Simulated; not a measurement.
## Charge state −1 of Si_Zr in ZrO2 (P2_1/c)

How does the lattice of ZrO2 (P2_1/c) respond to Si_Zr at charge −1, and which states lie at the filling edge? The model is a cell of 96 host atoms with 1 Zr taken out and 1 Si put in.

Calculated with an electronic-structure code; plane-wave PAW DFT, r2SCAN; relaxation and single points of a defect supercell at fixed charge in a uniform background.

### Step 1. The structure

The cell holds 96 atoms: 31 Zr, 64 O and 1 Si. Its edges and angles: a = 10.304 Å, b = 10.454 Å, c = 10.658 Å, α = 90.0°, β = 99.4°, γ = 90.0°. It derives from ZrO2 (space group P2_1/c). Nearest the centre at fractional (0.638, 0.521, 0.605): Si88 at 0.00 Å, O90 at 2.05 Å, O24 at 2.07 Å, O68 at 2.15 Å, O77 at 2.16 Å, O91 at 2.17 Å, O93 at 2.26 Å, O58 at 2.27 Å. The cell carries charge −1.

The host's dielectric constants go in as inputs: principal values (4.99, 5.46, 5.48) for the electrons alone, principal values (17.55, 22.75, 24.92) with the ions, computed on the host (DFPT, PBEsol, on the r2SCAN cell), and a cell off the functional's own equilibrium shifts the ionic part.

The cell's shortest repeat is 10.3 Å.

The total moment is held at 1 μB.

### Step 2. Relaxation, r2SCAN

Each atom starts 0.05 Å or so off its site in a random direction. Forces are taken at one point at (¼, ¼, ¼). The cell holds 1 electron more than the neutral one, with a uniform background that keeps it neutral on the whole. The electron count is odd, so at least one spin is unpaired; this run locks the moment at 1 μB.

The input, qm1_M1.relax/input.yaml:

```yaml
crystal:
  lattice:
    - [10.30448712, 0.0, 0.00352834]
    - [0.0, 10.45403705, 0.0]
    - [-1.74354127, 0.0, 10.51483505]
  atoms:
    - { symbol: Zr, position: [0.36192815, 0.47894413, 0.39512011] }
    - { symbol: Zr, position: [0.36192815, 0.27105587, 0.14512011] }
[... 7 atom lines left out ...]
    - { symbol: O, position: [0.22480158, 0.37131398, 0.48895345] }
    - { symbol: O, position: [0.4653976, 0.33315554, 0.32798761] }
[... 1 atom line left out ...]
    - { symbol: Zr, position: [0.36192815, 0.47894413, 0.89512011] }
    - { symbol: Zr, position: [0.36192815, 0.27105587, 0.64512011] }
[... 8 atom lines left out ...]
    - { symbol: O, position: [0.4653976, 0.33315554, 0.82798761] }
    - { symbol: O, position: [0.4653976, 0.41684446, 0.57798761] }
[... 4 atom lines left out ...]
    - { symbol: O, position: [0.0346024, 0.58315554, 0.42201239] }
[... 3 atom lines left out ...]
    - { symbol: O, position: [0.27519842, 0.62131398, 0.26104655] }
[... 1 atom line left out ...]
    - { symbol: O, position: [0.4653976, 0.83315554, 0.32798761] }
[... 2 atom lines left out ...]
    - { symbol: Zr, position: [0.36192815, 0.77105587, 0.64512011] }
[... 2 atom lines left out ...]
    - { symbol: O, position: [0.0346024, 0.58315554, 0.92201239] }
    - { symbol: O, position: [0.0346024, 0.66684446, 0.67201239] }
    - { symbol: O, position: [0.27519842, 0.62868602, 0.51104655] }
[... 1 atom line left out ...]
    - { symbol: O, position: [0.27519842, 0.62131398, 0.76104655] }
[... 1 atom line left out ...]
    - { symbol: O, position: [0.4653976, 0.83315554, 0.82798761] }
    - { symbol: O, position: [0.4653976, 0.91684446, 0.57798761] }
    - { symbol: Zr, position: [0.86192815, 0.47894413, 0.39512011] }
[... 1 atom line left out ...]
    - { symbol: Zr, position: [0.63807185, 0.22894413, 0.35487989] }
[... 4 atom lines left out ...]
    - { symbol: O, position: [0.72480158, 0.37868602, 0.23895345] }
[... 1 atom line left out ...]
    - { symbol: O, position: [0.72480158, 0.37131398, 0.48895345] }
[... 2 atom lines left out ...]
    - { symbol: Zr, position: [0.86192815, 0.47894413, 0.89512011] }
    - { symbol: Zr, position: [0.86192815, 0.27105587, 0.64512011] }
    - { symbol: Zr, position: [0.63807185, 0.22894413, 0.85487989] }
[... 2 atom lines left out ...]
    - { symbol: O, position: [0.5346024, 0.16684446, 0.67201239] }
    - { symbol: O, position: [0.77519842, 0.12868602, 0.51104655] }
    - { symbol: O, position: [0.72480158, 0.37868602, 0.73895345] }
    - { symbol: O, position: [0.77519842, 0.12131398, 0.76104655] }
    - { symbol: O, position: [0.72480158, 0.37131398, 0.98895345] }
    - { symbol: O, position: [0.9653976, 0.33315554, 0.82798761] }
    - { symbol: O, position: [0.9653976, 0.41684446, 0.57798761] }
[... 2 atom lines left out ...]
    - { symbol: Zr, position: [0.63807185, 0.72894413, 0.35487989] }
[... 1 atom line left out ...]
    - { symbol: O, position: [0.5346024, 0.58315554, 0.42201239] }
    - { symbol: O, position: [0.5346024, 0.66684446, 0.17201239] }
    - { symbol: O, position: [0.77519842, 0.62868602, 0.01104655] }
[... 1 atom line left out ...]
    - { symbol: O, position: [0.77519842, 0.62131398, 0.26104655] }
    - { symbol: O, position: [0.72480158, 0.87131398, 0.48895345] }
[... 3 atom lines left out ...]
    - { symbol: Zr, position: [0.86192815, 0.77105587, 0.64512011] }
    - { symbol: Zr, position: [0.63807185, 0.72894413, 0.85487989] }
    - { symbol: Si, position: [0.63807185, 0.52105587, 0.60487989] }
    - { symbol: O, position: [0.5346024, 0.58315554, 0.92201239] }
    - { symbol: O, position: [0.5346024, 0.66684446, 0.67201239] }
    - { symbol: O, position: [0.77519842, 0.62868602, 0.51104655] }
    - { symbol: O, position: [0.72480158, 0.87868602, 0.73895345] }
    - { symbol: O, position: [0.77519842, 0.62131398, 0.76104655] }
[... 2 atom lines left out ...]
    - { symbol: O, position: [0.9653976, 0.91684446, 0.57798761] }
  host:
    repeats: [2, 2, 2]
    atoms:
      - { symbol: Zr, position: [0.7238563, 0.95788826, 0.79024022] }
      - { symbol: Zr, position: [0.7238563, 0.54211174, 0.29024022] }
      # ... 10 more atoms of the perfect host
total_charge: -1
basis:
  ecutwfc: 500
  xc_grid: 2
hamiltonian:
  xc: r2scan
  pseudopotentials: { kind: paw, paw: { folder: soft_1 } }
kpoints:
  mp_grid: { grid: [1, 1, 1], shift: [0.25, 0.25, 0.25] }
magnetization:
  spin_polarized: true
  initial_magnetization: 1
  spin_locking: { lock_magnetization: hard }
scf:
  occupations: { method: fixed }
  max_iter: 100
output:
  forces: true
  charged_corrections:
    epsilon: [[5.41, 0.0, 0.17], [0.0, 5.46, 0.0], [0.17, 0.0, 5.06]]
    static_epsilon: [[24.57, 0.0, 1.56], [0.0, 22.75, 0.0], [1.56, 0.0, 17.9]]
    defect_position: [0.638072, 0.521056, 0.60488]
relax:
  f_tol: 0.02
  max_steps: 80
  random_displacement: { amplitude: 0.05, seed: 936 }
checkpoint:
  write: "../qm1_M1.relax.run"
  compress: false
  write_wavefunctions: true
  write_every: 100000
```

On the command line:

```bash
dft run input.yaml --threads 8 --pin off --max-ram 15073MiB --backend cpu --events-out ev --progress --plain --runs-dir out
```

Numbers of over 12 decimals in the logs are rounded to 6 here.

The log of the run:

```text
[... repeated set-up lines and file paths are left out, and long positions are rounded to six places ...]
Warning: This run holds its total moment fixed (magnetization.spin_locking.lock_magnetization: hard) and mixes its density by anderson or broyden (scf.mixing.algorithm, typed or taken by auto). [...]
Engine: dft, aarch64-unknown-linux-gnu
Pseudopotentials: kind: paw
Pseudopotential: Zr, paw, valence charge 12, recommended cutoff 500 eV (meta_gga), soft_1/Zr.paw
Pseudopotential: O, paw, valence charge 6, recommended cutoff 500 eV (meta_gga), soft_1/O.paw
Pseudopotential: Si, paw, valence charge 4, recommended cutoff 500 eV (meta_gga), soft_1/Si.paw
Functional definition: r2SCAN
  parameter k0 = 0.174
  parameter k1 = 0.065
  parameter a1 = 4.9479
  exchange = r2scan_x(k0 = k0, k1 = k1, a1 = a1)
  correlation = r2scan_c
Crystal: 96 atoms, lattice volume = 1132.759 Å³
Basis set: ecut = 500 eV, 28759 PW (Γ), exchange–correlation on 160×160×160 points (8 copies of the dense FFT grid, shifted against one another)
Bands: 477, of which v1, the nominal top of the filled ones, is band 381 counted from 1 (380 counted from 0)
Symmetry: 1 space group operations
k-points: 1
Non-local potential: Zr, projectors of the file, l = 0: 3, l = 1: 2, l = 2: 2, l = 3: 1
Non-local potential: O, projectors of the file, l = 0: 2, l = 1: 2, l = 2: 1
Non-local potential: Si, projectors of the file, l = 0: 2, l = 1: 2, l = 2: 1
PAW form: soft (Blöchl's): semilocal exchange-correlation on the pseudo side does not see the compensation charge
PAW frozen core: Zr, regenerated for the run's functional (the file was generated under x = pbe(κ = 0.804, μ = 0.219515), c = pbe(β = 0.066725))
PAW frozen core: O, regenerated for the run's functional (the file was generated under x = pbe(κ = 0.804, μ = 0.219515), c = pbe(β = 0.066725))
PAW frozen core: Si, regenerated for the run's functional (the file was generated under x = pbe(κ = 0.804, μ = 0.219515), c = pbe(β = 0.066725))
PAW one-centre angular grid: Zr, 590 points (default); XC on 160 Gauss nodes
PAW one-centre angular grid: O, 302 points (default); XC on 160 Gauss nodes
PAW one-centre angular grid: Si, 302 points (default); XC on 160 Gauss nodes
Initial density: superposition of atomic densities (chi_scale 0.1, normalization cell, long waves kept (reshape's long-wave potential 0.32 eV rms))
Starting moments: Σ|m| = 1 μB on 96 of 96 sites
Initial wavefunctions: pseudopotential atomic-orbital guess
Functional: x = r2scan, c = r2scan; τ floored in thin density (d = 2e-4 eV/Å³)
SCF iter   1: F=—  HF=-167244.643991 eV  |F-HF|=—  |Δ(HF+E_count)|=         —  Δρ=3.17e-2 (↑3.09e-2 ↓3.17e-2)  dr2=5.86e1  dr2_τ=2.07e0  dr2_m=1.68e-2  M=1.000 μB ∫|m|=1.024 μB  β_m=1.20  ethr=3.10e-3  ⟨swp⟩=5.0  Hψ=2632  notcnv=0  defer=182
preconditioner: auto → Resta (q_TF=auto, 2.553 Å⁻¹)  ε∞=5.1  [insulator: Δε(μ)=0.185 eV  Ē_g=12.281 eV  n_scr=316 (ndim 8)  ℏωp=25.0 eV  f_vac=0.000  ε∞_Penn≈5.1]
spin=Collinear: Resta preconditioning applied to the charge; magnetization (m = ρ↑ − ρ↓) channel mixes plain (no charge-response kernel on spin).
SCF iter   2: F=—  HF=-167243.427502 eV  |F-HF|=—  |Δ(HF+E_count)|=    1.22e0  Δρ=2.20e-2 (↑2.19e-2 ↓2.20e-2)  dr2=2.64e1  dr2_τ=2.53e-1  dr2_m=1.16e-3  M=1.000 μB ∫|m|=1.081 μB  β_m=1.20  ethr=3.10e-3  ⟨swp⟩=4.0  Hψ=1550  notcnv=0  defer=181  κ⁻¹=1.0e0(r=1)
SCF iter   3: F=—  HF=-167245.284107 eV  |F-HF|=—  |Δ(HF+E_count)|=    1.86e0  Δρ=1.27e-2 (↑1.27e-2 ↓1.25e-2)  dr2=5.33e0  dr2_τ=7.93e-2  dr2_m=4.77e-2  M=1.000 μB ∫|m|=1.186 μB  β_m=1.20  ethr=3.10e-3  ⟨swp⟩=3.5  Hψ=1416  notcnv=0  defer=186  κ⁻¹=1.3e-1(r=2)
SCF iter   4: F=—  HF=-167245.891759 eV  |F-HF|=—  |Δ(HF+E_count)|=   6.08e-1  Δρ=7.94e-3 (↑7.77e-3 ↓7.94e-3)  dr2=2.30e0  dr2_τ=3.19e-2  dr2_m=4.53e-3  M=1.000 μB ∫|m|=1.116 μB  β_m=1.20  ethr=7.00e-4  ⟨swp⟩=3.0  Hψ=1411  notcnv=0  defer=188  κ⁻¹=2.4e-2(r=3)
SCF iter   5: F=—  HF=-167245.988403 eV  |F-HF|=—  |Δ(HF+E_count)|=   9.66e-2  Δρ=2.57e-3 (↑2.23e-3 ↓2.57e-3)  dr2=2.99e-1  dr2_τ=2.80e-3  dr2_m=8.48e-3  M=1.000 μB ∫|m|=1.106 μB  β_m=1.20  ethr=3.02e-4  ⟨swp⟩=4.0  Hψ=1169  notcnv=0  defer=189  κ⁻¹=5.2e-3(r=4)
SCF iter   6: F=—  HF=-167246.015077 eV  |F-HF|=—  |Δ(HF+E_count)|=   2.67e-2  Δρ=1.45e-3 (↑1.45e-3 ↓1.37e-3)  dr2=9.78e-2  dr2_τ=1.09e-3  dr2_m=4.81e-4  M=1.000 μB ∫|m|=1.084 μB  β_m=1.20  ethr=3.92e-5  ⟨swp⟩=3.5  Hψ=1163  notcnv=0  defer=189  κ⁻¹=2.0e-3(r=5)
SCF iter   7: F=—  HF=-167246.024035 eV  |F-HF|=—  |Δ(HF+E_count)|=   8.96e-3  Δρ=7.41e-4 (↑7.41e-4 ↓7.14e-4)  dr2=1.94e-2  dr2_τ=3.39e-4  dr2_m=3.04e-4  M=1.000 μB ∫|m|=1.078 μB  β_m=1.20  ethr=1.29e-5  ⟨swp⟩=3.5  Hψ=1309  notcnv=0  defer=189  κ⁻¹=3.7e-4(r=6)
SCF iter   8: F=—  HF=-167246.028422 eV  |F-HF|=—  |Δ(HF+E_count)|=   4.39e-3  Δρ=4.47e-4 (↑4.40e-4 ↓4.47e-4)  dr2=6.49e-3  dr2_τ=1.15e-4  dr2_m=1.61e-5  M=1.000 μB ∫|m|=1.078 μB  β_m=1.20  ethr=2.55e-6  ⟨swp⟩=3.0  Hψ=1353  notcnv=0  defer=189  κ⁻¹=9.7e-5(r=7)
SCF iter   9: F=—  HF=-167246.028356 eV  |F-HF|=—  |Δ(HF+E_count)|=   6.63e-5  Δρ=1.71e-4 (↑1.71e-4 ↓1.55e-4)  dr2=1.40e-3  dr2_τ=1.67e-5  dr2_m=1.69e-5  M=1.000 μB ∫|m|=1.078 μB  β_m=1.20  ethr=8.53e-7  ⟨swp⟩=3.0  Hψ=1252  notcnv=0  defer=189  κ⁻¹=1.6e-5(r=8)
SCF iter  10: F=—  HF=-167246.028637 eV  |F-HF|=—  |Δ(HF+E_count)|=   2.81e-4  Δρ=7.85e-5 (↑7.85e-5 ↓7.63e-5)  dr2=3.42e-4  dr2_τ=4.55e-6  dr2_m=1.47e-6  M=1.000 μB ∫|m|=1.077 μB  β_m=1.20  ethr=1.84e-7  ⟨swp⟩=2.0  Hψ=1371  notcnv=0  defer=189  κ⁻¹=1.3e-5(r=8)
SCF iter  11: F=—  HF=-167246.028724 eV  |F-HF|=—  |Δ(HF+E_count)|=   8.74e-5  Δρ=3.59e-5 (↑3.58e-5 ↓3.59e-5)  dr2=4.20e-5  dr2_τ=9.27e-7  dr2_m=2.44e-7  M=1.000 μB ∫|m|=1.077 μB  β_m=1.20  ethr=4.49e-8  ⟨swp⟩=2.5  Hψ=1155  notcnv=0  defer=189  κ⁻¹=7.1e-6(r=8)
SCF iter  12: F=—  HF=-167246.028731 eV  |F-HF|=—  |Δ(HF+E_count)|=   7.35e-6  Δρ=2.24e-5 (↑2.24e-5 ↓2.22e-5)  dr2=1.62e-5  dr2_τ=3.67e-7  dr2_m=1.05e-7  M=1.000 μB ∫|m|=1.077 μB  β_m=1.20  ethr=5.51e-9  ⟨swp⟩=2.0  Hψ=964  notcnv=0  defer=189  κ⁻¹=4.3e-6(r=8)
SCF iter  13: F=-167246.028738 eV  HF=-167246.028738 eV  |F-HF|=4.61e-7  |Δ(HF+E_count)|=   6.16e-6  Δρ=6.67e-6 (↑6.56e-6 ↓6.67e-6)  dr2=1.71e-6  dr2_τ=2.63e-8  dr2_m=1.85e-8  M=1.000 μB ∫|m|=1.077 μB  ethr=1.31e-9  ⟨swp⟩=4.0  Hψ=2676  notcnv=0
SCF 1 converged in 13 iterations: F = -167246.028738 eV  dr2 = 1.71e-6
  greatest PAW one-centre occupation: 1.005 electrons in one spin orbital (limit 2), on the Zr atom at site 12 (counted from 0), in its partial waves of l = 0
[...]
SCF iter   3: F=—  HF=-167249.985598 eV  |F-HF|=—  |Δ(HF+E_count)|=   4.03e-5  Δρ=7.80e-5 (↑7.80e-5 ↓7.78e-5)  dr2=1.77e-4  dr2_τ=3.42e-6  dr2_m=9.95e-8  M=1.000 μB ∫|m|=1.072 μB  β_m=1.20  ethr=6.76e-8  ⟨swp⟩=2.5  Hψ=1105  notcnv=0  defer=177  κ⁻¹=1.7e-2(r=2)
SCF iter   4: F=—  HF=-167249.985629 eV  |F-HF|=—  |Δ(HF+E_count)|=   3.18e-5  Δρ=2.33e-5 (↑2.26e-5 ↓2.33e-5)  dr2=1.67e-5  dr2_τ=2.88e-7  dr2_m=9.74e-8  M=1.000 μB ∫|m|=1.072 μB  β_m=1.20  ethr=2.33e-8  ⟨swp⟩=2.0  Hψ=1476  notcnv=0  defer=177  κ⁻¹=8.7e-4(r=3)
SCF iter   5: F=—  HF=-167249.983829 eV  |F-HF|=—  |Δ(HF+E_count)|=   1.80e-3  Δρ=1.10e-5 (↑1.10e-5 ↓1.09e-5)  dr2=4.19e-6  dr2_τ=6.72e-8  dr2_m=1.37e-8  M=1.000 μB ∫|m|=1.072 μB  β_m=1.20  ethr=2.20e-9  ⟨swp⟩=2.5  Hψ=1291  notcnv=0  defer=177  κ⁻¹=2.6e-4(r=4)
SCF iter   6: F=—  HF=-167249.983830 eV  |F-HF|=—  |Δ(HF+E_count)|=   1.16e-6  Δρ=4.75e-6 (↑4.57e-6 ↓4.75e-6)  dr2=5.82e-7  dr2_τ=1.18e-8  dr2_m=1.01e-8  M=1.000 μB ∫|m|=1.072 μB  β_m=1.20  ethr=5.50e-10  ⟨swp⟩=2.0  Hψ=1476  notcnv=0  defer=177  κ⁻¹=6.2e-5(r=5)
SCF iter   7: F=—  HF=-167249.983831 eV  |F-HF|=—  |Δ(HF+E_count)|=   3.00e-7  Δρ=2.28e-6 (↑2.28e-6 ↓2.26e-6)  dr2=1.27e-7  dr2_τ=3.00e-9  dr2_m=8.20e-10  M=1.000 μB ∫|m|=1.072 μB  β_m=1.20  ethr=7.65e-11  ⟨swp⟩=2.5  Hψ=1291  notcnv=0  defer=177  κ⁻¹=1.3e-5(r=6)
SCF iter   8: F=-167249.983831 eV  HF=-167249.983831 eV  |F-HF|=2.20e-8  |Δ(HF+E_count)|=   8.21e-8  Δρ=1.19e-6 (↑1.19e-6 ↓1.19e-6)  dr2=3.39e-8  dr2_τ=8.45e-10  dr2_m=2.14e-10  M=1.000 μB ∫|m|=1.072 μB  ethr=1.31e-11  ⟨swp⟩=3.5  Hψ=2485  notcnv=0
SCF 10 converged in 8 iterations: F = -167249.983831 eV  dr2 = 3.39e-8
relax step  10: F+E_penalty+E_count = -167249.98383077 eV  Δ(F+E_penalty+E_count) = -1.500e-3 eV  max|allowed force component| = 1.583e-2 eV/Å  Δτ_max = 0.0117 Å  (8 SCF iters, accepted)
NSCF: frozen V_eff on 1 k-points
the band table was solved once a step of the walk had ended and its energy, with any forces and stress, was formed, with the checks that follow a solve (3890 applications of the Hamiltonian). They found nothing against the state; [...]
iter 1 solved again at ethr=4.47e-12 eV; its pass at ethr=3.10e-3 eV (dr2=3.40e-8 eV) is discarded
SCF iter   1: F=—  HF=-167249.983831 eV  |F-HF|=—  |Δ(HF+E_count)|=         —  Δρ=1.19e-6 (↑1.19e-6 ↓1.19e-6)  dr2=3.40e-8  dr2_τ=8.44e-10  dr2_m=2.13e-10  M=1.000 μB ∫|m|=1.072 μB  β_m=1.20  ethr=4.47e-12  ⟨swp⟩=2.0  Hψ=3392  notcnv=0
SCF iter   2: F=-167249.983831 eV  HF=-167249.983831 eV  |F-HF|=1.47e-8  |Δ(HF+E_count)|=   1.10e-8  Δρ=8.85e-7 (↑8.85e-7 ↓8.82e-7)  dr2=1.95e-8  dr2_τ=4.65e-10  dr2_m=1.06e-11  M=1.000 μB ∫|m|=1.072 μB  ethr=4.46e-12  ⟨swp⟩=3.0  Hψ=1917  notcnv=0
SCF 11 converged in 2 iterations: F = -167249.983831 eV  dr2 = 1.95e-8
NSCF: frozen V_eff on 1 k-points
the band table was solved once a step of the walk had ended and its energy, with any forces and stress, was formed, with the checks that follow a solve (2677 applications of the Hamiltonian). They found nothing against the state; [...]
SCF converged after 2 iterations
Stability not checked: this state was not tested for a lower state beside it, because the mixer in use, unlike msr1, does not test its closes by its own steps (another_mixer; see scf.mixing.algorithm and scf.lower_state_search)
Magnetization: 1.0000 μB (381.0000 up, 380.0000 down)
Absolute magnetization: 1.0771 μB (∫|ρ↑−ρ↓|, with the PAW one-centre terms)
Spin contamination: 0.0039 ħ² per cell (⟨S²⟩ above its minimum at these occupations)
Per-site moments (μB) at R_I (Å): [(0.000885737, 0.841067), (7.011055280356603e-5, 0.843013), (0.000437801, 0.844100), [... 93 left out ...]
Free energy (F): -167249.983831 eV
Harris-Foulkes:  -167249.983831 eV  (|F-HF|=1.47e-8)
Internal energy: -167249.983831 eV  (E = F + TS)
E sigma→0 (E₀):  -167249.983831 eV
Fermi energy:    12.380176 (↑ 12.380176, ↓ 9.776353) eV
--- Per-component energies (eV) ---
  E_band       = -3629.522115
  E_kinetic    = 20790.337895
  E_local      = -40154.295358  (includes V_loc(G=0)·N_el)
  E_nonlocal   = 5550.409980
  E_hartree    = 14094.765840
  E_xc         = -9300.149495
  E_vxc        = -12978.288011  (∫ρ·V_xc dr)
  E_paw        = -103460.370718  (= ΣΔE_a)
  E_vpaw       = -5820.253795  (= ΣTr[D̂ρ^β])
  E_aug_tail   = 0.017051  (compensation charges beyond the density's cutoff)
  E_vtau       = 793.018644  (kinetic-family band-sum trace: ∫τ·v_τ [+ j·A + Jᵃ·Aᵃ] dr)
  E_ewald      = -54763.471364
  E_core_change = -7.227662  (= ΣΔE_core)
  E_smearing   = -0.000000  (= −TS)
  E_closure    = 0.000000  (closes the sum)
  E_deformation_potential = -19.897483  (in the stress; not in F)
  Σ components = -167249.983831   (vs F -167249.983831, Δ=0.00e0)
--- Forces (eV/Å), atoms counted from 1 ---
  atom   1  Zr     0.00148640    -0.00235772    -0.00102862
  atom   2  Zr    -0.00058410    -0.00221823    -0.00273891
  [... 21 atoms left out ...]
  atom  24  O     -0.01587038     0.00664933    -0.00911081
  [... 33 atoms left out ...]
  atom  58  O      0.00758014    -0.00135331    -0.00389690
  [... 9 atoms left out ...]
  atom  68  O      0.00417436    -0.00027865    -0.00028846
  [... 8 atoms left out ...]
  atom  77  O      0.00141083    -0.00556668     0.01283567
  [... 9 atoms left out ...]
  atom  87  Zr     0.00798806    -0.00602707    -0.00241525
  atom  88  Si     0.00061227    -0.00904048     0.00848828
  [... 1 atom left out ...]
  atom  90  O     -0.00819947     0.00053174    -0.00675250
  atom  91  O      0.00381121     0.00441814    -0.00753454
  [... 1 atom left out ...]
  atom  93  O      0.00204952     0.00278847     0.00337892
  [... 3 atoms left out ...]
  max |Σ_I F_I| component: 1.30e-3 eV/Å
--- Charged-cell corrections in eV (Makov–Payne, q = -1.000 e, ε = [[24.570, 0.000, 1.560], [0.000, 22.750, 0.000], [1.560, 0.000, 17.900]]) ---
  F (periodic)     = -167249.983831  (uncorrected; the corrections below are reported, never added to it)
  E_corr1          = +0.090423  (monopole, q²α_M/2ε̄L, of the cell on which ε is isotropic)
  F Makov-Payne    = -167249.893408  (F + E_corr1; no measured alignment; for a localised charge, not one spread in a band: unchecked)
  no potential alignment in this run, which stands beside a crystal: run the host's input off dft write-host-input, and read the two finished runs by dft place-levels (neither reads a slab, a wire or a sheet, whose cell leaves a vacuum)
--- Band table (eV) ---
  k-point 0 ↑: bands = ["-39.3627", "-39.3492", "-39.2795", "-39.2408", [... 469 left out ...] "17.3361", "17.3849", "17.4167", "17.4856"]
  k-point 0 ↓: bands = ["-39.3596", "-39.3469", "-39.2675", "-39.2399", [... 469 left out ...] "17.3495", "17.4118", "17.4355", "17.4947"]
--- Relaxed structure (10 steps of the walk, 10 accepted, 0 SCFs on fresh bases) ---
  F+E_penalty+E_count = -167249.98383077 eV   max|allowed force component| = 1.583e-2 eV/Å
  atoms:
    - { symbol: Zr, position: [0.353773, 0.476768, 0.389384] }
    - { symbol: Zr, position: [0.363095, 0.270334, 0.144208] }
    [... 21 atoms left out ...]
    - { symbol: O, position: [0.461571, 0.426934, 0.580754] }
    [... 33 atoms left out ...]
    - { symbol: O, position: [0.732733, 0.362522, 0.484562] }
    [... 9 atoms left out ...]
    - { symbol: O, position: [0.733288, 0.369966, 0.751062] }
    [... 8 atoms left out ...]
    - { symbol: O, position: [0.532536, 0.586508, 0.434569] }
    [... 9 atoms left out ...]
    - { symbol: Zr, position: [0.643956, 0.726506, 0.855326] }
    - { symbol: Si, position: [0.579122, 0.537178, 0.586645] }
    [... 1 atom left out ...]
    - { symbol: O, position: [0.534532, 0.659701, 0.669817] }
    - { symbol: O, position: [0.785240, 0.638214, 0.499115] }
    [... 1 atom left out ...]
    - { symbol: O, position: [0.788586, 0.633043, 0.773885] }
    [... 3 atoms left out ...]
```

Wall time 8.2 min (8 threads of Arm Neoverse V2, shared host); peak memory 7.6 GiB.

(Continued in part 2 of 2.)

[Logs are printed without paths, hosts, clocks, repeated set-up lines and the standing remarks that a program may print on its own settings, such as how far it seeks lower states.]

[Hosts, paths, dates, database ids (printed as entryN), source tags and the programs' standing remarks are cut or masked in the printed files.]

[A defect's name tells the site on which it was built; relaxed atoms can leave that site.]

[For some hosts the program warned that the k-mesh of the response run may be too coarse for force constants and the static dielectric constant; such warnings are not shown here.]
